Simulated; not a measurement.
## ZnO (zincite, P6_3mc): ε∞ across the axis, mean against volume, fitted and tested on a withheld row

System: ZnO (zincite, P6_3mc), 2 O and 2 Zn in the cell. From the study “ZnO (zincite, P6_3mc): zone-centre modes under pressure”.

Method: DFT LDA, scalar-relativistic, plane waves, PAW; PAW set soft_1. Settings shared by all rows: cutoff 420 eV. In at least one run the field response is not settled by the k meshes in reach, so its dielectric tensor, Born charges and longitudinal modes are rough. The PAW files were made for PBE; the program adapts parts of them to the functional of the run, but their partial waves stay those of PBE, an approximation that was not tested in this session. Only the zone centre was solved, so an instability at another wavevector cannot show here.

Each row is one cell with its response, relaxed at fixed volume as far as symmetry leaves anything free; energies are extrapolated to zero smearing, and E0 is that at rest; the axis is the Cartesian z axis of the cell; shape and atoms are relaxed in each cell where symmetry leaves them free.

Computed values, one withheld:

| volume (Å³/atom) | ε∞ across the axis, mean |
| --- | --- |
| 10.2 | 4.7633 |
| 10.427 | ? |
| 10.654 | 4.8734 |
| 10.88 | 4.9333 |
| 11.107 | 4.9968 |
| 11.22 | 5.0299 |
| 11.334 | 5.0659 |
| 11.56 | 5.1339 |
| 11.787 | 5.2083 |
| 12.014 | 5.2869 |

**Question.** Choose a law, fit it, and give the withheld ε∞ across the axis, mean (volume = 10.427 Å³/atom).

**Law.** No simple law fixes how ε∞ follows the volume; over a few percent its logarithm is smooth, so a cubic in u = ln(V/11.22) is fitted. In symbols, ln ε∞ = c0 + c1 u + c2 u² + c3 u³.

**Fit.** Least squares on 9 rows gives c0 = 1.61545, c1 = 0.660157, c2 = 0.953363 and c3 = 0.343799.

| volume (Å³/atom) | ln ε∞ | computed | fit | computed − fit |
| --- | --- | --- | --- | --- |
| 10.2 | 1.5609 | 4.7633 | 4.76307 | 0.00023 |
| 10.654 | 1.5838 | 4.8734 | 4.87337 | 0.00003 |
| 10.88 | 1.5960 | 4.9333 | 4.93340 | -0.00010 |
| 11.107 | 1.6088 | 4.9968 | 4.99714 | -0.00034 |
| 11.22 | 1.6154 | 5.0299 | 5.03015 | -0.00025 |
| 11.334 | 1.6225 | 5.0659 | 5.06433 | 0.00157 |
| 11.56 | 1.6359 | 5.1339 | 5.13467 | -0.00077 |
| 11.787 | 1.6503 | 5.2083 | 5.20882 | -0.00052 |
| 12.014 | 1.6652 | 5.2869 | 5.28649 | 0.00041 |

At u = 0 the slope d ln ε∞ / d ln V is 0.66, so ε∞ rises as the cell expands.

**Prediction.** At volume = 10.427 Å³/atom, the fit gives ln ε∞ = 1.5720, so the law predicts 4.81650. The computed value is 4.8163, 0.00020 below the prediction (under 0.1 % of it). The row lies between fitted rows, so this is an interpolation.

Measured cost of this study's runs, whether or not they are used above (LDA, ZnO, 4 atoms, cutoff 420 eV), all on 8 threads of Arm Neoverse V1, shared host:

| run | k-mesh | runs | wall time |
| --- | --- | --- | --- |
| cell relaxation | 9×9×6 | 1 | 7.6 s |
| cell relaxation | 15×15×10 | 10 | 6.6 to 20 s each |
| DFPT phonons and Raman tensors | 15×15×10 | 1 | 8.3 min |
| DFPT phonons | 15×15×10 | 9 | 2.1 to 2.3 min each |

[Hosts, paths, dates, database ids (printed as entryN), source tags and the programs' standing remarks are cut or masked in the printed files.]
